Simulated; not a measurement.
**Magnetic state of RbFeCl3 from several starts**

Aim: find out whether RbFeCl3 carries moments, and which collinear order costs least.

Method: LDA; plane-wave spin-polarised DFT, collinear, default PAW files, self-consistent single point.

## (1) Starting point

Symmetry: Pm-3m, No. 221, cubic system. The conventional cell has a = 4.930 Å, b = 4.930 Å, c = 4.930 Å, α = 90.00°, β = 90.00°, γ = 90.00°. Nearest to Rb lie 12 Cl at 3.49 Å. Nearest to Fe lie 6 Cl at 2.47 Å. Nearest to Cl lie 2 Fe at 2.47 Å and 4 Rb at 3.49 Å. Farther neighbours and most contacts between anions are not listed.

## (2) Run 1 (ferro +)

The first start has every moment pointing the same way.

input.yaml

```yaml
crystal:
  lattice:
    - [4.93012219, 0.0, 0.0]
    - [0.0, 4.93012219, 0.0]
    - [0.0, 0.0, 4.93012219]
  atoms:
    - { symbol: Rb, position: [0.5, 0.5, 0.5] }
    - { symbol: Fe, position: [0.0, 0.0, 0.0], spin: 4.0 }
    - { symbol: Cl, position: [0.5, 0.0, 0.0] }
    - { symbol: Cl, position: [0.0, 0.5, 0.0] }
    - { symbol: Cl, position: [0.0, 0.0, 0.5] }
magnetization:
  spin_polarized: true
kpoints:
  mp_grid: { grid: [6, 6, 6] }
hamiltonian:
  xc: lda
scf:
  occupations: { method: fermi_dirac, width: 0.02 }
  lower_state_search: "off"
checkpoint:
  write: ground.run
  compress: false
  write_wavefunctions: false
  write_every: 100000
```

Launch:

```console
$ dft run input.yaml --threads 4 --pin off --max-ram 8192MiB --backend cpu --events-out ev --progress --plain --runs-dir out
```

Numbers of over 12 decimals in the logs are rounded to 6 here.

What it wrote:

```text
Engine: dft, aarch64-unknown-linux-gnu
Pseudopotentials: kind: paw
Pseudopotential: Rb, paw, valence charge 9, recommended cutoff 420 eV (normal), Rb.paw
Pseudopotential: Fe, paw, valence charge 16, recommended cutoff 420 eV (normal), Fe.paw
Pseudopotential: Cl, paw, valence charge 7, recommended cutoff 420 eV (normal), Cl.paw
Functional definition: SPW92
  exchange = slater_x
  correlation = pw_c
Crystal: 5 atoms, lattice volume = 119.832 Å³
Basis set: ecut = 420 eV, 2325 PW (Γ)
Bands: 30, of which v1, the nominal top of the filled ones, is band 23 counted from 1 (22 counted from 0)
Symmetry: 48 space group operations
Space group: Pm-3m (ITA 221), of the structure as read, at distance tolerance 4.9e-5 Å
Magnetic group: BNS 221.92 (UNI 1594), of the structure as read, at distance tolerance 4.9e-5 Å
k-points: 20 of 216
Non-local potential: Rb, projectors of the file, l = 0: 3, l = 1: 2, l = 2: 2
Non-local potential: Fe, projectors of the file, l = 0: 3, l = 1: 2, l = 2: 3, l = 3: 1
Non-local potential: Cl, projectors of the file, l = 0: 2, l = 1: 2, l = 2: 2
PAW form: soft (Blöchl's): semilocal exchange-correlation on the pseudo side does not see the compensation charge
PAW frozen core: Rb, regenerated for the run's functional, and the local potential with it (the file was generated under x = pbe(κ = 0.804, μ = 0.219515), c = pbe(β = 0.066725))
PAW frozen core: Fe, regenerated for the run's functional, and the local potential with it (the file was generated under x = pbe(κ = 0.804, μ = 0.219515), c = pbe(β = 0.066725))
PAW frozen core: Cl, regenerated for the run's functional, and the local potential with it (the file was generated under x = pbe(κ = 0.804, μ = 0.219515), c = pbe(β = 0.066725))
PAW one-centre angular grid: Rb, 110 points (default); XC on 64 Gauss nodes
PAW one-centre angular grid: Fe, 590 points (default); XC on 64 Gauss nodes
PAW one-centre angular grid: Cl, 110 points (default); XC on 64 Gauss nodes
Initial density: superposition of atomic densities (chi_scale 0.1, normalization cell, long waves kept (reshape's long-wave potential 0.00 eV rms))
Starting moments: Σ|m| = 4 μB on 1 of 5 sites
Initial wavefunctions: pseudopotential atomic-orbital guess
Functional: x = slater, c = lda
SCF iter   1: F=—  HF=-10736.713197 eV  |F-HF|=—  |Δ(HF+E_count)|=         —  Δρ=2.59e-1 (↑5.01e-2 ↓2.59e-1)  dr2=1.21e2  dr2_m=1.44e1  M=0.649 μB ∫|m|=0.677 μB  β_m=0.30  ethr=3.10e-3  ⟨swp⟩=8.2  Hψ=5639  notcnv=0
preconditioner: auto → Kerker (q_TF=auto, 2.326 Å⁻¹)  [metal: Δε(μ)=0.005 eV  Ē_g=10.674 eV  σ=0.020 eV  W_gap=0.07  n_scr=26 (ndim 8)  ℏωp=20.4 eV  f_vac=0.002  D(μ)=6.36/eV (n_scr^D=56)]
spin=Collinear: Kerker preconditioning applied to the charge; magnetization (m = ρ↑ − ρ↓) channel mixes plain (no charge-response kernel on spin).
SCF iter   2: F=—  HF=-10732.876694 eV  |F-HF|=—  |Δ(HF+E_count)|=    3.84e0  Δρ=8.07e-2 (↑8.07e-2 ↓6.87e-2)  dr2=1.90e1  dr2_m=8.62e-2  M=4.241 μB ∫|m|=4.271 μB  β_m=0.30  ethr=3.10e-3  ⟨swp⟩=4.3  Hψ=3439  notcnv=0  defer=55
preconditioner: auto → Resta (q_TF=auto, 2.326 Å⁻¹)  ε∞=4.3  [insulator: Δε(μ)=0.099 eV  Ē_g=11.275 eV  σ=0.020 eV  W_gap=0.56  n_scr=26 (ndim 8)  ℏωp=20.4 eV  f_vac=0.000  D(μ)=3.58/eV (n_scr^D=26)  ε∞_Penn≈4.3]
spin=Collinear: Resta preconditioning applied to the charge; magnetization (m = ρ↑ − ρ↓) channel mixes plain (no charge-response kernel on spin).
SCF iter   3: F=—  HF=-10729.353283 eV  |F-HF|=—  |Δ(HF+E_count)|=    3.52e0  Δρ=2.88e-2 (↑2.88e-2 ↓2.82e-2)  dr2=3.08e0  dr2_m=1.43e-2  M=4.000 μB ∫|m|=4.011 μB  β_m=0.30  ethr=3.10e-3  ⟨swp⟩=3.5  Hψ=3013  notcnv=0  defer=40
SCF iter   4: F=—  HF=-10728.714000 eV  |F-HF|=—  |Δ(HF+E_count)|=   6.39e-1  Δρ=6.39e-3 (↑6.39e-3 ↓5.59e-3)  dr2=2.62e-1  dr2_m=1.60e-2  M=4.000 μB ∫|m|=4.003 μB  β_m=0.30  ethr=3.10e-3  ⟨swp⟩=3.0  Hψ=2819  notcnv=0  defer=39
Mixer restart at iter 4: flushing history
spin-set hold released at iteration 4 (the charge has settled, or the pull on large starting moments outlasts its swing): the magnetisation degrees of freedom join the quasi-Newton model from the next iteration; the mixer history was flushed
SCF iter   5: F=—  HF=-10728.675016 eV  |F-HF|=—  |Δ(HF+E_count)|=   3.90e-2  Δρ=4.67e-3 (↑4.26e-3 ↓4.67e-3)  dr2=1.78e-1  dr2_m=7.38e-3  M=4.000 μB ∫|m|=4.005 μB  β_m=0.65  ethr=5.70e-4  ⟨swp⟩=2.9  Hψ=1686  notcnv=0  defer=40
SCF iter   6: F=—  HF=-10728.652209 eV  |F-HF|=—  |Δ(HF+E_count)|=   2.28e-2  Δρ=6.84e-3 (↑5.33e-3 ↓6.84e-3)  dr2=1.37e-1  dr2_m=2.92e-3  M=4.000 μB ∫|m|=4.005 μB  β_m=0.52  ethr=3.87e-4  ⟨swp⟩=3.4  Hψ=2225  notcnv=0  defer=40
SCF iter   7: F=—  HF=-10728.613792 eV  |F-HF|=—  |Δ(HF+E_count)|=   3.84e-2  Δρ=1.07e-3 (↑9.28e-4 ↓1.07e-3)  dr2=5.01e-3  dr2_m=1.06e-4  M=4.000 μB ∫|m|=4.007 μB  β_m=0.76  ethr=2.98e-4  ⟨swp⟩=3.0  Hψ=2648  notcnv=0  defer=42
SCF iter   8: F=—  HF=-10728.613016 eV  |F-HF|=—  |Δ(HF+E_count)|=   7.76e-4  Δρ=3.59e-4 (↑1.99e-4 ↓3.59e-4)  dr2=3.70e-4  dr2_m=4.42e-5  M=4.000 μB ∫|m|=4.008 μB  β_m=0.78  ethr=1.09e-5  ⟨swp⟩=2.3  Hψ=2190  notcnv=0  defer=42
SCF iter   9: F=—  HF=-10728.612952 eV  |F-HF|=—  |Δ(HF+E_count)|=   6.34e-5  Δρ=1.32e-4 (↑6.58e-5 ↓1.32e-4)  dr2=2.87e-5  dr2_m=6.23e-6  M=4.000 μB ∫|m|=4.008 μB  β_m=0.89  ethr=8.04e-7  ⟨swp⟩=2.2  Hψ=1476  notcnv=0  defer=42
SCF iter  10: F=—  HF=-10728.612952 eV  |F-HF|=—  |Δ(HF+E_count)|=   1.40e-7  Δρ=4.05e-5 (↑4.05e-5 ↓1.91e-5)  dr2=2.69e-6  dr2_m=2.07e-7  M=4.000 μB ∫|m|=4.008 μB  β_m=0.94  ethr=6.24e-8  ⟨swp⟩=2.0  Hψ=1804  notcnv=0  defer=42
iter 11 met the thresholds in force, and the SCF goes on: an eigenvalue changes by 1.25 meV, over its tolerance of 0.50 meV (output.eigenvalues, Limitations)
SCF iter  11: F=-10728.612952 eV  HF=-10728.612952 eV  |F-HF|=3.53e-8  |Δ(HF+E_count)|=   2.46e-7  Δρ=5.77e-6 (↑5.77e-6 ↓4.18e-6)  dr2=5.34e-8  dr2_m=1.30e-8  M=4.000 μB ∫|m|=4.008 μB  β_m=0.92  ethr=2.17e-10  ⟨swp⟩=9.7  Hψ=5160  notcnv=0
SCF iter  12: F=-10728.612952 eV  HF=-10728.612952 eV  |F-HF|=2.80e-9  |Δ(HF+E_count)|=  8.11e-10  Δρ=2.11e-6 (↑4.62e-7 ↓2.11e-6)  dr2=5.52e-9  dr2_m=1.01e-9  M=4.000 μB ∫|m|=4.008 μB  ethr=1.16e-10  ⟨swp⟩=1.0  Hψ=3320  notcnv=0
SCF 1 converged in 12 iterations: F = -10728.612952 eV  dr2 = 5.52e-9
  greatest PAW one-centre occupation: 1.005 electrons in one spin orbital (limit 2), on the Fe atom at site 1 (counted from 0), in its partial waves of l = 1
SCF converged after 12 iterations
an eigenvalue changed by more than its tolerance at an iteration that met the thresholds in force, so the SCF went on 1 time: the last check found none over its tolerance
Magnetization: 4.0000 μB (25.0000 up, 21.0000 down)
Absolute magnetization: 4.0076 μB (∫|ρ↑−ρ↓|, with the PAW one-centre terms)
Spin contamination: 0.0135 ħ² per cell (⟨S²⟩ above its minimum at these occupations)
Per-site moments (μB) at R_I (Å): [(0.00112931, 1.438026), (3.443798, 1.016838), (0.108768, 1.016838), (0.108768, 1.016838), (0.108768, 1.016838)]
Free energy (F): -10728.612952 eV
Harris-Foulkes:  -10728.612952 eV  (|F-HF|=2.80e-9)
Internal energy: -10728.603194 eV  (E = F + TS)
E sigma→0 (E₀):  -10728.608073 eV
Entropy (-TS):   -0.009758 eV (-1.952 meV/atom)
Fermi energy:    5.657659 eV
--- Per-component energies (eV) ---
  E_band       = -524.842675
  E_kinetic    = 1016.140169
  E_local      = -4884.085099  (includes V_loc(G=0)·N_el)
  E_nonlocal   = 502.122862
  E_hartree    = 1913.482392
  E_xc         = -559.339009
  E_vxc        = -646.345687  (∫ρ·V_xc dr)
  E_paw        = -5709.608610  (= ΣΔE_a)
  E_vpaw       = -339.636350  (= ΣTr[D̂ρ^β])
  E_aug_tail   = 0.001074  (compensation charges beyond the density's cutoff)
  E_ewald      = -3008.561243
  E_core_change = 1.244270  (= ΣΔE_core)
  E_smearing   = -0.009758  (= −TS)
  E_closure    = 0.000000  (closes the sum)
  Σ components = -10728.612952   (vs F -10728.612952, Δ=0.00e0)
```

Run time: 4.5 s. Hardware: 4 threads of Arm Neoverse V2, shared host; peak memory 0.49 GiB; 14 s of CPU time.

The column dr2 measures how far the density is from self-consistency, as an energy; F and HF (Harris–Foulkes) agree once it is small.

Site moment by atom:

```
atom  site moment (μB)
 Rb1              0.00
 Fe2              3.44
 Cl3              0.11
 Cl4              0.11
 Cl5              0.11
```

The run ends ferromagnetic, with moments up to 3.44 μB.

## (3) Order 2, typed as antiferro q=(1/2,1/2,1/2) +−

Wavevectors q are in fractions of the reciprocal vectors of the first cell as typed.

Opposed moments come next; the k mesh has the same density, so that energies compare.

The cell is doubled to 10 atoms to hold this order.

input.yaml, the sections that differ from step 2:

```yaml
crystal:
  lattice:
    - [9.86024438, 0.0, 0.0]
    - [4.93012219, 4.93012219, 0.0]
    - [4.93012219, 0.0, 4.93012219]
  atoms:
    - { symbol: Rb, position: [0.75, 0.5, 0.5] }
    - { symbol: Rb, position: [0.25, 0.5, 0.5] }
    - { symbol: Fe, position: [0.0, 0.0, 0.0], spin: 4.0 }
    - { symbol: Fe, position: [0.5, 0.0, 0.0], spin: -4.0 }
    - { symbol: Cl, position: [0.25, 0.0, 0.0] }
    - { symbol: Cl, position: [0.75, 0.0, 0.0] }
    - { symbol: Cl, position: [0.75, 0.5, 0.0] }
    - { symbol: Cl, position: [0.25, 0.5, 0.0] }
    - { symbol: Cl, position: [0.75, 0.0, 0.5] }
    - { symbol: Cl, position: [0.25, 0.0, 0.5] }
kpoints:
  mp_grid: { grid: [3, 6, 6] }
# magnetization, hamiltonian, scf, checkpoint: as in step 2
```

What it wrote:

```text
[...]
Crystal: 10 atoms, lattice volume = 239.664 Å³
Basis set: ecut = 420 eV, 4645 PW (Γ)
Bands: 60, of which v1, the nominal top of the filled ones, is band 46 counted from 1 (45 counted from 0)
[... 1 set-up line as in the run before ...]
[...]
k-points: 10 of 108
[...]
Starting moments: Σ|m| = 8 μB on 2 of 10 sites
Starting magnetic order: antiferromagnet; a translation exchanges its spin sublattices: spin-degenerate at every k-point
[...]
SCF iter   1: F=—  HF=-21473.479140 eV  |F-HF|=—  |Δ(HF+E_count)|=         —  Δρ=1.82e-1 (↑1.82e-1 ↓1.82e-1)  dr2=2.32e2  dr2_m=2.71e1  M=0.000 μB ∫|m|=1.514 μB  β_m=0.30  ethr=3.10e-3  ⟨swp⟩=8.9  Hψ=2664  notcnv=0  defer=3
[...]
SCF iter  13: F=-21457.318965 eV  HF=-21457.318965 eV  |F-HF|=1.76e-9  |Δ(HF+E_count)|=   1.58e-8  Δρ=9.02e-7 (↑9.02e-7 ↓9.02e-7)  dr2=5.65e-9  dr2_m=3.21e-10  M=0.000 μB ∫|m|=6.967 μB  ethr=1.09e-10  ⟨swp⟩=14.8  Hψ=2597  notcnv=0
SCF 1 converged in 13 iterations: F = -21457.318965 eV  dr2 = 5.65e-9
[...]
SCF converged after 13 iterations
Magnetization: 0.0000 μB (46.0000 up, 46.0000 down)
Absolute magnetization: 6.9719 μB (∫|ρ↑−ρ↓|, with the PAW one-centre terms)
[...]
Per-site moments (μB) at R_I (Å): [(-2.0979555388665033e-17, 1.438026), (2.097955538866488e-17, 1.438026), (3.251526, 1.016838), (-3.251526, 1.016838), (-8.824094071086823e-17, 1.016838), (6.506777815250025e-16, 1.016838), (-2.794756918917399e-17, 1.016838), (2.794756918917423e-17, 1.016838), (-3.2861037349343705e-17, 1.016838), (3.286103734934358e-17, 1.016838)]
Free energy (F): -21457.318965 eV
[...]
Internal energy: -21457.271490 eV  (E = F + TS)
E sigma→0 (E₀):  -21457.295228 eV
Entropy (-TS):   -0.047475 eV (-4.748 meV/atom)
Fermi energy:    5.776176 eV
[...]
```

Wall time 4.2 s (4 threads); peak memory 0.79 GiB.

Site moment by atom:

```
atom  site moment (μB)
 Rb1              0.00
 Rb2              0.00
 Fe3              3.25
 Fe4             -3.25
 Cl5              0.00
 Cl6              0.00
 Cl7              0.00
 Cl8              0.00
 Cl9              0.00
Cl10              0.00
```

The run ends antiferromagnetic, with moments up to 3.25 μB, 9.31 meV an atom below the first run in free energy.

## (4) Run 3 (antiferro q=(0,0,1/2) +−)

The density is converged from the given moments; the state reached depends on that start.

The cell is doubled to 10 atoms to hold this order.

This run holds the same structure in another cell (a 9.860 → 4.930 Å, b 6.972 → 4.930 Å, c 6.972 → 9.860 Å, α 60.0 → 90.0°, β 45.0 → 90.0°, γ 45.0 → 90.0°).

input.yaml, the sections that differ from step 3:

```yaml
crystal:
  lattice:
    - [4.93012219, 0.0, 0.0]
    - [0.0, 4.93012219, 0.0]
    - [0.0, 0.0, 9.86024438]
  atoms:
    - { symbol: Rb, position: [0.5, 0.5, 0.25] }
    - { symbol: Rb, position: [0.5, 0.5, 0.75] }
    - { symbol: Fe, position: [0.0, 0.0, 0.0], spin: 4.0 }
    - { symbol: Fe, position: [0.0, 0.0, 0.5], spin: -4.0 }
    - { symbol: Cl, position: [0.5, 0.0, 0.0] }
    - { symbol: Cl, position: [0.5, 0.0, 0.5] }
    - { symbol: Cl, position: [0.0, 0.5, 0.0] }
    - { symbol: Cl, position: [0.0, 0.5, 0.5] }
    - { symbol: Cl, position: [0.0, 0.0, 0.25] }
    - { symbol: Cl, position: [0.0, 0.0, 0.75] }
kpoints:
  mp_grid: { grid: [6, 6, 3] }
# magnetization, hamiltonian, scf, checkpoint: as in step 3
```

What it wrote:

```text
[...]
Crystal: 10 atoms, lattice volume = 239.664 Å³
Basis set: ecut = 420 eV, 4685 PW (Γ)
Bands: 60, of which v1, the nominal top of the filled ones, is band 46 counted from 1 (45 counted from 0)
Symmetry: 16 space group operations
[...]
k-points: 20 of 108
[...]
Starting moments: Σ|m| = 8 μB on 2 of 10 sites
[...]
Free energy (F): -21457.291668 eV
[...]
Internal energy: -21457.271011 eV  (E = F + TS)
E sigma→0 (E₀):  -21457.281340 eV
Entropy (-TS):   -0.020658 eV (-2.066 meV/atom)
Fermi energy:    5.643614 eV
[...]
[key lines of the parts left out:]
SCF converged after 16 iterations
Magnetization: 0.0000 μB (46.0000 up, 46.0000 down)
```

Run time: 9.5 s. Hardware: 4 threads; peak memory 0.92 GiB.

Site moment by atom:

```
atom  site moment (μB)
 Rb1              0.00
 Rb2              0.00
 Fe3              3.37
 Fe4             -3.37
 Cl5              0.10
 Cl6             -0.10
 Cl7              0.10
 Cl8             -0.10
 Cl9              0.00
Cl10              0.00
```

The run ends antiferromagnetic, with moments up to 3.37 μB, 6.58 meV an atom below the first run in free energy.

## (5) Start 4: antiferro q=(0,1/2,1/2) +−

The density is converged from the given moments; the state reached depends on that start.

The cell is doubled to 10 atoms to hold this order.

This run holds the same structure in another cell (b 4.930 → 9.860 Å, c 9.860 → 6.972 Å, α 90.0 → 45.0°).

input.yaml, the sections that differ from step 4:

```yaml
crystal:
  lattice:
    - [4.93012219, 0.0, 0.0]
    - [0.0, 9.86024438, 0.0]
    - [0.0, 4.93012219, 4.93012219]
  atoms:
    - { symbol: Rb, position: [0.5, 0.0, 0.5] }
    - { symbol: Rb, position: [0.5, 0.5, 0.5] }
    - { symbol: Fe, position: [0.0, 0.0, 0.0], spin: 4.0 }
    - { symbol: Fe, position: [0.0, 0.5, 0.0], spin: -4.0 }
    - { symbol: Cl, position: [0.5, 0.0, 0.0] }
    - { symbol: Cl, position: [0.5, 0.5, 0.0] }
    - { symbol: Cl, position: [0.0, 0.25, 0.0] }
    - { symbol: Cl, position: [0.0, 0.75, 0.0] }
    - { symbol: Cl, position: [0.0, 0.75, 0.5] }
    - { symbol: Cl, position: [0.0, 0.25, 0.5] }
kpoints:
  mp_grid: { grid: [6, 3, 6] }
# magnetization, hamiltonian, scf, checkpoint: as in step 4
```

What it wrote:

```text
[...]
Crystal: 10 atoms, lattice volume = 239.664 Å³
Basis set: ecut = 420 eV, 4685 PW (Γ)
Bands: 60, of which v1, the nominal top of the filled ones, is band 46 counted from 1 (45 counted from 0)
[... 1 set-up line as in the run before ...]
[...]
k-points: 24 of 108
[...]
Starting moments: Σ|m| = 8 μB on 2 of 10 sites
[...]
Free energy (F): -21457.335745 eV
[...]
Internal energy: -21457.309472 eV  (E = F + TS)
E sigma→0 (E₀):  -21457.322608 eV
Entropy (-TS):   -0.026273 eV (-2.627 meV/atom)
Fermi energy:    5.693915 eV
[...]
[key lines of the parts left out:]
SCF converged after 16 iterations
Magnetization: 0.0000 μB (46.0000 up, 46.0000 down)
```

Elapsed: 11 s, on 4 threads; peak memory 0.99 GiB; 42 s of CPU time.

The run ends antiferromagnetic, with moments up to 3.30 μB, 11.0 meV an atom below the first run in free energy.

## (6) The states side by side

Lowest of the starts tried; no proof of the ground state. Ranking, by row:

```
                 typed order        final state  order kept  energy over the lowest (meV an atom)  energy (meV a magnetic atom)  largest moment (μB)  net moment (μB a cell)  atoms
  antiferro q=(0,1/2,1/2) +-  antiferromagnetic         yes                                     0                             0                3.301                       0     10
antiferro q=(1/2,1/2,1/2) +-  antiferromagnetic         yes                                 1.678                          8.39                3.252                       0     10
    antiferro q=(0,0,1/2) +-  antiferromagnetic         yes                                 4.408                         22.04                 3.37                       0     10
                     ferro +      ferromagnetic         yes                                 10.98                         54.92                3.444                       4      5
```

## (7) Check by the couplings

Couplings from a run on the lowest state (constrained moments), the nearest shells, then any above a tenth of the largest J:

```
 pair  distance (Å)  mean J (meV)  range within the shell (meV)
Fe–Fe          4.93          9.13                            27
Fe–Fe          6.97          2.05                           8.3
Fe–Fe          8.54       -0.0756                             0
```

With E = −Σ J e·e over ordered pairs, summed pair by pair out to 9.86 Å, the orders cost (meV a magnetic atom):

```
                 typed order  self-consistent  from the couplings
  antiferro q=(0,1/2,1/2) +-              0.0                 0.0
antiferro q=(1/2,1/2,1/2) +-              8.4               -24.2
    antiferro q=(0,0,1/2) +-             22.0                -6.8
                     ferro +             54.9              -132.5
```

## (8) Summary of results

| Property | Result |
| --- | --- |
| lowest state found | antiferromagnetic (typed antiferro q=(0,1/2,1/2) +−) |
| largest site moment in that state | 3.30 μB |
| net moment a cell in that state | 0 μB |
| next state | antiferromagnetic, 8.39 meV a magnetic atom higher |

**Reading.** Of the runs that finished, the antiferromagnetic state from the start «antiferro q=(0,1/2,1/2) +−» lies lowest, with moments up to 3.30 μB, 8.4 meV a magnetic atom below the next, another antiferromagnetic state. The moments on Fe change by no more than 6 % between the orders, so they keep their size. A coupling run on the lowest state with moments reads a negative rotation (-339 meV a cell at q = (0.38, 0.00, 0.00) of its cell, a point of a coarse mesh), so another order, collinear or not, may lie lower; for orders in the ranking the self-consistent energies outweigh this reading. The couplings rank the orders otherwise than the self-consistent runs; why was not tested. These are free energies at a smearing of 0.02 eV; extrapolated to zero width the step to the next state is 13.7 meV a magnetic atom.

**Limits.** Only free energies at a smearing of 0.02 eV are compared; with states at the Fermi level the differences shift at zero width. Only 4 distinct end states were reached, which is no proof of the ground state: further patterns and wavevectors are not in the ranking. The cell is a computed entry of a database, at its computed volume; whether it is the phase that this substance takes at low temperature was not checked, so the results belong to this structure alone. The program's own search for lower states was off in the run that this rests on. This state has no gap, for one spin at least. Whether the real crystal is a metal was not checked: correlation or a distortion that this level or cell lacks can open a gap in such compounds.

[Logs and program files are shortened in this print: banners, set-up blocks, solver, clock and traceback lines can be left out without a mark of their own.]

[Logs are printed without paths, hosts, clocks, repeated set-up lines and the standing remarks that a program may print on its own settings, such as how far it seeks lower states.]

[Hosts, paths, dates, database ids (printed as entryN), source tags and the programs' standing remarks are cut or masked in the printed files.]

[Where a cell is said to come from a database of computed structures, the database is the Materials Project.]
